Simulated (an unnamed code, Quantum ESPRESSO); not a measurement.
# AlN (F-43m): what a setting does to the phonons, part 3 of 5

Which settings are enough for the phonons of AlN (F-43m)?

Quantum ESPRESSO 7.5; DFT LDA, scalar-relativistic, plane waves, PseudoDojo stringent norm-conserving pseudopotentials.

So far. Step 6 (Zone-centre analysis): The rule moves no optical mode by more than 0.1 cm⁻¹. Step 7 (Modes along a direction of q (1 0 0)): The field moves one mode, from 670 to 906 cm⁻¹; the others stay. The relaxed cell has a = 4.333 Å (conventional setting).

### Step 11. Linear response at Γ, cutoff 42 Ry

It starts from a fresh copy of the ground state of step 10.

ph.in reads:

```
phonons
 &inputph
    prefix='x',
    outdir='./tmp',
    fildyn='s.dyn',
    tr2_ph=1.0d-18,
    epsil=.true.,
 /
0.000000000000 0.000000000000 0.000000000000
```

Launch:

```bash
> OMP_NUM_THREADS=1 mpirun -n 2 ph.x -nk 2 -in ph.in > ph.out
```

Output:

```text
[banners, grids, parts of the stress and lines that vanish by symmetry left out]
[banner, memory and clock lines left out]
Program PHONON v.7.5

[...]
Exchange-correlation= PW
                           (   1   4   0   0   0   0   0)
[...]
kinetic-energy cut-off    =      42.0000  Ry
     charge density cut-off    =     168.0000  Ry
     convergence threshold     =      1.0E-18
[...]
Exchange-correlation= PW
                           (   1   4   0   0   0   0   0)
[...]
q = (   0.0000000   0.0000000   0.0000000 )
     25 Sym.Ops. (with q -> -q+G )
     G cutoff =  142.6577  (   5029 G-vectors)     FFT grid: ( 24, 24, 24)
     number of k points=    29
[...]
Mode symmetry, T_d (-43m)  point group:
[...]
Dielectric constant
[...]
End of electric fields calculation
          Dielectric constant in cartesian axis
          (       4.559220739      -0.000000000      -0.000000000 )
[...]
Ey  (        0.00000        2.52211        0.00000 )
      Ez  (        0.00000        0.00000        2.52211 )
           atom    2  N     Mean Z*:       -2.53126
      Ex  (       -2.53126        0.00000       -0.00000 )
      Ey  (       -0.00000       -2.53126        0.00000 )
      Ez  (       -0.00000        0.00000       -2.53126 )
          Effective charges Sum: Mean:       -0.00915
[...]
Effective charges (d Force / dE) in cartesian axis with asr applied:
           atom    1  Al    Mean Z*:        2.52669
[...]
atom    2  N     Mean Z*:       -2.52669
[...]
q = (    0.000000000   0.000000000   0.000000000 )
[...]
freq (    1) =      -0.111275 [THz] =      -3.711722 [cm-1]
     freq (    2) =      -0.111275 [THz] =      -3.711722 [cm-1]
     freq (    3) =      -0.111275 [THz] =      -3.711722 [cm-1]
     freq (    4) =      20.304006 [THz] =     677.268741 [cm-1]
     freq (    5) =      20.304006 [THz] =     677.268741 [cm-1]
     freq (    6) =      20.304006 [THz] =     677.268741 [cm-1]
[...]
Mode symmetry, T_d (-43m)  point group:
     freq (   1-   3) =         -3.7  [cm-1]   --> T_2  G_15 P_4   I+R
     freq (   4-   6) =        677.3  [cm-1]   --> T_2  G_15 P_4   I+R
```

### Step 12. Self-consistent run for the response, cutoff 55 Ry

scf.in reads:

```
 &control
    calculation='scf',
    prefix='x',
    outdir='./tmp',
    pseudo_dir='./pseudo',
    tprnfor=.true.,
    tstress=.true.,
 /
 &system
    ibrav=0,
    nat=2,
    ntyp=2,
    ecutwfc=55.0,
    occupations='fixed',
    nbnd=6,
 /
 &electrons
    conv_thr=1.0d-12,
    mixing_beta=0.7,
    electron_maxstep=100,
 /
ATOMIC_SPECIES
 Al     26.9815  Al.upf
 N      14.0070  N.upf
CELL_PARAMETERS angstrom
    -2.166501375    0.000000000    2.166501375
     0.000000000    2.166501375    2.166501375
    -2.166501375    2.166501375    0.000000000
ATOMIC_POSITIONS crystal
 Al     0.000000000   0.000000000   0.000000000
 N      0.750000000   0.750000000   0.750000000
K_POINTS automatic
 8 8 8 0 0 0
```

Launch:

```bash
> OMP_NUM_THREADS=1 mpirun -n 2 pw.x -nk 2 -in scf.in > scf.out
```

Output:

```text
[banners, grids, parts of the stress and lines that vanish by symmetry left out]
[banner, memory and clock lines left out]
Program PWSCF v.7.5

[...]
kinetic-energy cutoff     =      55.0000  Ry
     charge density cutoff     =     220.0000  Ry
     scf convergence threshold =      1.0E-12
[...]
Exchange-correlation= SLA  PW   NOGX NOGC
                           (   1   4   0   0   0   0   0)
[...]
24 Sym. Ops. (no inversion) found
[...]
number of k points=    29
[...]
End of self-consistent calculation
[...]
highest occupied, lowest unoccupied level (ev):     6.9005   10.1706
!    total energy              =     -25.67228914 Ry
[...]
convergence has been achieved in  15 iterations
[...]
atom    1 type  1   force =     0.00000000    0.00000000    0.00000000
     atom    2 type  2   force =     0.00000000    0.00000000   -0.00000000
     Total force =     0.000000     Total SCF correction =     0.000000
[...]
total   stress  (Ry/bohr**3)                   (kbar)     P=      -76.62
[...]
XML data file, charge density, pseudopotentials, collected wavefunctions
```

Hardware: 2 MPI ranks.

### Step 13. Linear response at Γ, cutoff 55 Ry

It starts from a fresh copy of the ground state of step 12.

ph.in is that of step 11.

Launch:

```bash
> OMP_NUM_THREADS=1 mpirun -n 2 ph.x -nk 2 -in ph.in > ph.out
```

Output:

```text
[banners, grids, parts of the stress and lines that vanish by symmetry left out]
[banner, memory and clock lines left out]
Program PHONON v.7.5

[...]
Exchange-correlation= PW
                           (   1   4   0   0   0   0   0)
[...]
kinetic-energy cut-off    =      55.0000  Ry
     charge density cut-off    =     220.0000  Ry
     convergence threshold     =      1.0E-18
[...]
Exchange-correlation= PW
                           (   1   4   0   0   0   0   0)
[...]
q = (   0.0000000   0.0000000   0.0000000 )
     25 Sym.Ops. (with q -> -q+G )
     G cutoff =  186.8137  (   7631 G-vectors)     FFT grid: ( 27, 27, 27)
     number of k points=    29
[...]
Mode symmetry, T_d (-43m)  point group:
[...]
Dielectric constant
[...]
End of electric fields calculation
          Dielectric constant in cartesian axis
          (       4.507133957       0.000000000       0.000000000 )
[...]
Ey  (        0.00000        2.52730       -0.00000 )
      Ez  (        0.00000        0.00000        2.52730 )
           atom    2  N     Mean Z*:       -2.53088
      Ex  (       -2.53088       -0.00000        0.00000 )
      Ey  (        0.00000       -2.53088       -0.00000 )
      Ez  (        0.00000       -0.00000       -2.53088 )
          Effective charges Sum: Mean:       -0.00359
[...]
Effective charges (d Force / dE) in cartesian axis with asr applied:
           atom    1  Al    Mean Z*:        2.52909
[...]
atom    2  N     Mean Z*:       -2.52909
[...]
q = (    0.000000000   0.000000000   0.000000000 )
[...]
freq (    1) =       0.021578 [THz] =       0.719768 [cm-1]
     freq (    2) =       0.021578 [THz] =       0.719768 [cm-1]
     freq (    3) =       0.021578 [THz] =       0.719768 [cm-1]
     freq (    4) =      20.055035 [THz] =     668.963975 [cm-1]
     freq (    5) =      20.055035 [THz] =     668.963975 [cm-1]
     freq (    6) =      20.055035 [THz] =     668.963975 [cm-1]
[...]
Mode symmetry, T_d (-43m)  point group:
     freq (   1-   3) =          0.7  [cm-1]   --> T_2  G_15 P_4   I+R
     freq (   4-   6) =        669.0  [cm-1]   --> T_2  G_15 P_4   I+R
```

Hardware: 2 MPI ranks.

### Step 14. Ground state, cutoff 67 Ry

Changes to scf.in since step 12:

```diff
@@ -12,3 +12,3 @@
     ntyp=2,
-    ecutwfc=55.0,
+    ecutwfc=67.0,
     occupations='fixed',
```

Launch:

```bash
> OMP_NUM_THREADS=1 mpirun -n 2 pw.x -nk 2 -in scf.in > scf.out
```

Output:

```text
[banners, grids, parts of the stress and lines that vanish by symmetry left out]
[banner, memory and clock lines left out]
Program PWSCF v.7.5

[...]
kinetic-energy cutoff     =      67.0000  Ry
     charge density cutoff     =     268.0000  Ry
     scf convergence threshold =      1.0E-12
[...]
Exchange-correlation= SLA  PW   NOGX NOGC
                           (   1   4   0   0   0   0   0)
[...]
24 Sym. Ops. (no inversion) found
[...]
number of k points=    29
[...]
c_bands:  1 eigenvalues not converged
[...]
End of self-consistent calculation
[...]
highest occupied, lowest unoccupied level (ev):     6.8990   10.1689
!    total energy              =     -25.68296980 Ry
[...]
convergence has been achieved in  19 iterations
[...]
atom    1 type  1   force =     0.00000000   -0.00000000   -0.00000000
     atom    2 type  2   force =     0.00000000    0.00000000   -0.00000000
     Total force =     0.000000     Total SCF correction =     0.000000
[...]
total   stress  (Ry/bohr**3)                   (kbar)     P=      -12.50
[...]
XML data file, charge density, pseudopotentials, collected wavefunctions
```

### Step 15. Zone-centre response, cutoff 67 Ry

It starts from a fresh copy of the ground state of step 14.

ph.in is that of step 13.

Launch:

```bash
> OMP_NUM_THREADS=1 mpirun -n 2 ph.x -nk 2 -in ph.in > ph.out
```

Output:

```text
[banners, grids, parts of the stress and lines that vanish by symmetry left out]
[banner, memory and clock lines left out]
Program PHONON v.7.5

[...]
Exchange-correlation= PW
                           (   1   4   0   0   0   0   0)
[...]
kinetic-energy cut-off    =      67.0000  Ry
     charge density cut-off    =     268.0000  Ry
     convergence threshold     =      1.0E-18
[...]
Exchange-correlation= PW
                           (   1   4   0   0   0   0   0)
[...]
q = (   0.0000000   0.0000000   0.0000000 )
     25 Sym.Ops. (with q -> -q+G )
     G cutoff =  227.5730  (  10081 G-vectors)     FFT grid: ( 32, 32, 32)
     number of k points=    29
[...]
Mode symmetry, T_d (-43m)  point group:
[...]
Dielectric constant
[...]
End of electric fields calculation
          Dielectric constant in cartesian axis
          (       4.500630244       0.000000000       0.000000000 )
[...]
Ey  (        0.00000        2.52820       -0.00000 )
      Ez  (        0.00000       -0.00000        2.52820 )
           atom    2  N     Mean Z*:       -2.53124
      Ex  (       -2.53124       -0.00000       -0.00000 )
      Ey  (        0.00000       -2.53124        0.00000 )
      Ez  (       -0.00000       -0.00000       -2.53124 )
          Effective charges Sum: Mean:       -0.00304
[...]
Effective charges (d Force / dE) in cartesian axis with asr applied:
           atom    1  Al    Mean Z*:        2.52972
[...]
atom    2  N     Mean Z*:       -2.52972
[...]
q = (    0.000000000   0.000000000   0.000000000 )
[...]
freq (    1) =       0.044310 [THz] =       1.478012 [cm-1]
     freq (    2) =       0.044310 [THz] =       1.478012 [cm-1]
     freq (    3) =       0.044310 [THz] =       1.478012 [cm-1]
     freq (    4) =      20.049097 [THz] =     668.765879 [cm-1]
     freq (    5) =      20.049097 [THz] =     668.765879 [cm-1]
     freq (    6) =      20.049097 [THz] =     668.765879 [cm-1]
[...]
Mode symmetry, T_d (-43m)  point group:
     freq (   1-   3) =          1.5  [cm-1]   --> T_2  G_15 P_4   I+R
     freq (   4-   6) =        668.8  [cm-1]   --> T_2  G_15 P_4   I+R
```

The highest optical mode without the LO-TO term lies at 668.8 cm⁻¹, -0.2 from the run before.

### Step 16. Linear response at Γ, cutoff 84 Ry

It starts from a fresh copy of the ground state of step 4.

ph.in is that of step 15.

Output:

```text
[banners, grids, parts of the stress and lines that vanish by symmetry left out]
[banner, memory and clock lines left out]
Program PHONON v.7.5

[...]
Exchange-correlation= PW
                           (   1   4   0   0   0   0   0)
[...]
kinetic-energy cut-off    =      84.0000  Ry
     charge density cut-off    =     336.0000  Ry
     convergence threshold     =      1.0E-18
[...]
Exchange-correlation= PW
                           (   1   4   0   0   0   0   0)
[...]
q = (   0.0000000   0.0000000   0.0000000 )
     25 Sym.Ops. (with q -> -q+G )
     G cutoff =  285.3154  (  14211 G-vectors)     FFT grid: ( 36, 36, 36)
     number of k points=    29
[...]
Mode symmetry, T_d (-43m)  point group:
[...]
Dielectric constant
[...]
End of electric fields calculation
          Dielectric constant in cartesian axis
          (       4.500017199      -0.000000000       0.000000000 )
[...]
Ey  (        0.00000        2.52838       -0.00000 )
      Ez  (       -0.00000       -0.00000        2.52838 )
           atom    2  N     Mean Z*:       -2.53146
      Ex  (       -2.53146        0.00000       -0.00000 )
      Ey  (        0.00000       -2.53146        0.00000 )
      Ez  (        0.00000        0.00000       -2.53146 )
          Effective charges Sum: Mean:       -0.00308
[...]
Effective charges (d Force / dE) in cartesian axis with asr applied:
           atom    1  Al    Mean Z*:        2.52992
[...]
atom    2  N     Mean Z*:       -2.52992
[...]
q = (    0.000000000   0.000000000   0.000000000 )
[...]
freq (    1) =       0.034453 [THz] =       1.149227 [cm-1]
     freq (    2) =       0.034453 [THz] =       1.149227 [cm-1]
     freq (    3) =       0.034453 [THz] =       1.149227 [cm-1]
     freq (    4) =      20.071159 [THz] =     669.501791 [cm-1]
     freq (    5) =      20.071159 [THz] =     669.501791 [cm-1]
     freq (    6) =      20.071159 [THz] =     669.501791 [cm-1]
[...]
Mode symmetry, T_d (-43m)  point group:
     freq (   1-   3) =          1.1  [cm-1]   --> T_2  G_15 P_4   I+R
     freq (   4-   6) =        669.5  [cm-1]   --> T_2  G_15 P_4   I+R
```

The highest optical mode without the LO-TO term lies at 669.5 cm⁻¹, +0.7 from the run before.

### Step 17. Self-consistent run for the response, cutoff 105 Ry

Changes to scf.in since step 14:

```diff
@@ -12,3 +12,3 @@
     ntyp=2,
-    ecutwfc=67.0,
+    ecutwfc=105.0,
     occupations='fixed',
```

Launch:

```bash
> OMP_NUM_THREADS=1 mpirun -n 2 pw.x -nk 2 -in scf.in > scf.out
```

Output:

```text
[banners, grids, parts of the stress and lines that vanish by symmetry left out]
[banner, memory and clock lines left out]
Program PWSCF v.7.5

[...]
kinetic-energy cutoff     =     105.0000  Ry
     charge density cutoff     =     420.0000  Ry
     scf convergence threshold =      1.0E-12
[...]
Exchange-correlation= SLA  PW   NOGX NOGC
                           (   1   4   0   0   0   0   0)
[...]
24 Sym. Ops. (no inversion) found
[...]
number of k points=    29
[...]
End of self-consistent calculation
[...]
highest occupied, lowest unoccupied level (ev):     6.8980   10.1685
!    total energy              =     -25.68424884 Ry
[...]
convergence has been achieved in  17 iterations
[...]
atom    1 type  1   force =    -0.00000000   -0.00000000    0.00000000
     atom    2 type  2   force =     0.00000000    0.00000000    0.00000000
     Total force =     0.000000     Total SCF correction =     0.000000
[...]
total   stress  (Ry/bohr**3)                   (kbar)     P=       -0.01
[...]
XML data file, charge density, pseudopotentials, collected wavefunctions
```

### Step 18. Zone-centre response, cutoff 105 Ry

It starts from a fresh copy of the ground state of step 17.

ph.in is that of step 16.

Launch:

```bash
> OMP_NUM_THREADS=1 mpirun -n 2 ph.x -nk 2 -in ph.in > ph.out
```

Output:

```text
[banners, grids, parts of the stress and lines that vanish by symmetry left out]
[banner, memory and clock lines left out]
Program PHONON v.7.5

[...]
Exchange-correlation= PW
                           (   1   4   0   0   0   0   0)
[...]
kinetic-energy cut-off    =     105.0000  Ry
     charge density cut-off    =     420.0000  Ry
     convergence threshold     =      1.0E-18
[...]
Exchange-correlation= PW
                           (   1   4   0   0   0   0   0)
[...]
q = (   0.0000000   0.0000000   0.0000000 )
     25 Sym.Ops. (with q -> -q+G )
     G cutoff =  356.6442  (  19891 G-vectors)     FFT grid: ( 40, 40, 40)
     number of k points=    29
[...]
Mode symmetry, T_d (-43m)  point group:
[...]
Dielectric constant
[...]
End of electric fields calculation
          Dielectric constant in cartesian axis
          (       4.500013256      -0.000000000      -0.000000000 )
[...]
Ey  (       -0.00000        2.52837        0.00000 )
      Ez  (       -0.00000        0.00000        2.52837 )
           atom    2  N     Mean Z*:       -2.53148
      Ex  (       -2.53148       -0.00000       -0.00000 )
      Ey  (       -0.00000       -2.53148       -0.00000 )
      Ez  (       -0.00000       -0.00000       -2.53148 )
          Effective charges Sum: Mean:       -0.00310
[...]
Effective charges (d Force / dE) in cartesian axis with asr applied:
           atom    1  Al    Mean Z*:        2.52993
[...]
atom    2  N     Mean Z*:       -2.52993
[...]
q = (    0.000000000   0.000000000   0.000000000 )
[...]
freq (    1) =       0.057933 [THz] =       1.932448 [cm-1]
     freq (    2) =       0.057933 [THz] =       1.932448 [cm-1]
     freq (    3) =       0.057933 [THz] =       1.932448 [cm-1]
     freq (    4) =      20.072342 [THz] =     669.541265 [cm-1]
     freq (    5) =      20.072342 [THz] =     669.541265 [cm-1]
     freq (    6) =      20.072342 [THz] =     669.541265 [cm-1]
[...]
Mode symmetry, T_d (-43m)  point group:
     freq (   1-   3) =          1.9  [cm-1]   --> T_2  G_15 P_4   I+R
     freq (   4-   6) =        669.5  [cm-1]   --> T_2  G_15 P_4   I+R
```

The highest optical mode without the LO-TO term lies at 669.5 cm⁻¹, +0.0 from the run before.

### Step 19. The series together: ecutwfc

No sum rule. Series, by row:

| ecutwfc (Ry) | mode 1 (cm⁻¹) | mode 2 (cm⁻¹) | mode 3 (cm⁻¹) | mode 4 (cm⁻¹) | mode 5 (cm⁻¹) | mode 6 (cm⁻¹) | mean ε∞ | pressure (GPa) |
| --- | --- | --- | --- | --- | --- | --- | --- | --- |
| 29 | 16.03 | 16.03 | 16.03 | 699.9 | 699.9 | 699.9 | 4.766 | -68.69 |
| 42 | -3.71 | -3.71 | -3.71 | 677.3 | 677.3 | 677.3 | 4.559 | -29.26 |
| 55 | 0.72 | 0.72 | 0.72 | 669 | 669 | 669 | 4.507 | -7.66 |
| 67 | 1.48 | 1.48 | 1.48 | 668.8 | 668.8 | 668.8 | 4.501 | -1.25 |
| 84 | 1.15 | 1.15 | 1.15 | 669.5 | 669.5 | 669.5 | 4.5 | 0.01 |
| 105 | 1.93 | 1.93 | 1.93 | 669.5 | 669.5 | 669.5 | 4.5 | 0 |

Shifts of the modes along the series. Table of frequency less that of the tightest run, optical mode 1 by ecutwfc:

| ecutwfc (Ry) | frequency less that of the tightest run, optical mode 1 (cm⁻¹) |
| --- | --- |
| 29.0 | 30.3 |
| 42.0 | 7.73 |
| 55.0 | -0.58 |
| 67.0 | -0.77 |
| 84.0 | -0.04 |
| 105.0 | 0 |

The optical modes lie up to 30.3 cm⁻¹ from the reference run of the series, and 0.04 cm⁻¹ in the run next to it. These are the frequencies of ph.x before the sum rule.

### Step 20. Self-consistent run for the response, conv_thr 0.0001 Ry

Changes to scf.in since step 17:

```diff
@@ -12,3 +12,3 @@
     ntyp=2,
-    ecutwfc=105.0,
+    ecutwfc=84.0,
     occupations='fixed',
@@ -17,3 +17,3 @@
  &electrons
-    conv_thr=1.0d-12,
+    conv_thr=1.0d-04,
     mixing_beta=0.7,
```

Launch:

```bash
> OMP_NUM_THREADS=1 mpirun -n 2 pw.x -nk 2 -in scf.in > scf.out
```

Output:

```text
[banners, grids, parts of the stress and lines that vanish by symmetry left out]
[banner, memory and clock lines left out]
Program PWSCF v.7.5

[...]
kinetic-energy cutoff     =      84.0000  Ry
     charge density cutoff     =     336.0000  Ry
     scf convergence threshold =      1.0E-04
[...]
Exchange-correlation= SLA  PW   NOGX NOGC
                           (   1   4   0   0   0   0   0)
[...]
24 Sym. Ops. (no inversion) found
[...]
number of k points=    29
[...]
End of self-consistent calculation
[...]
highest occupied, lowest unoccupied level (ev):     6.9234   10.1674
!    total energy              =     -25.68418345 Ry
[...]
convergence has been achieved in   6 iterations
[...]
atom    1 type  1   force =     0.00000000    0.00000000    0.00000000
     atom    2 type  2   force =     0.00000000    0.00000000    0.00000000
     Total force =     0.000000     Total SCF correction =     0.000000
[...]
total   stress  (Ry/bohr**3)                   (kbar)     P=       -5.57
[...]
XML data file, charge density, pseudopotentials, collected wavefunctions
```

(Part 3 of 5 ends here.)

[Host names and launcher messages were left out of these logs when they were recorded.]

[Logs are printed without paths, hosts, clocks, repeated set-up lines and the standing remarks that a program may print on its own settings, such as how far it seeks lower states.]

[Hosts, paths, dates, database ids (printed as entryN), source tags and the programs' standing remarks are cut or masked in the printed files.]
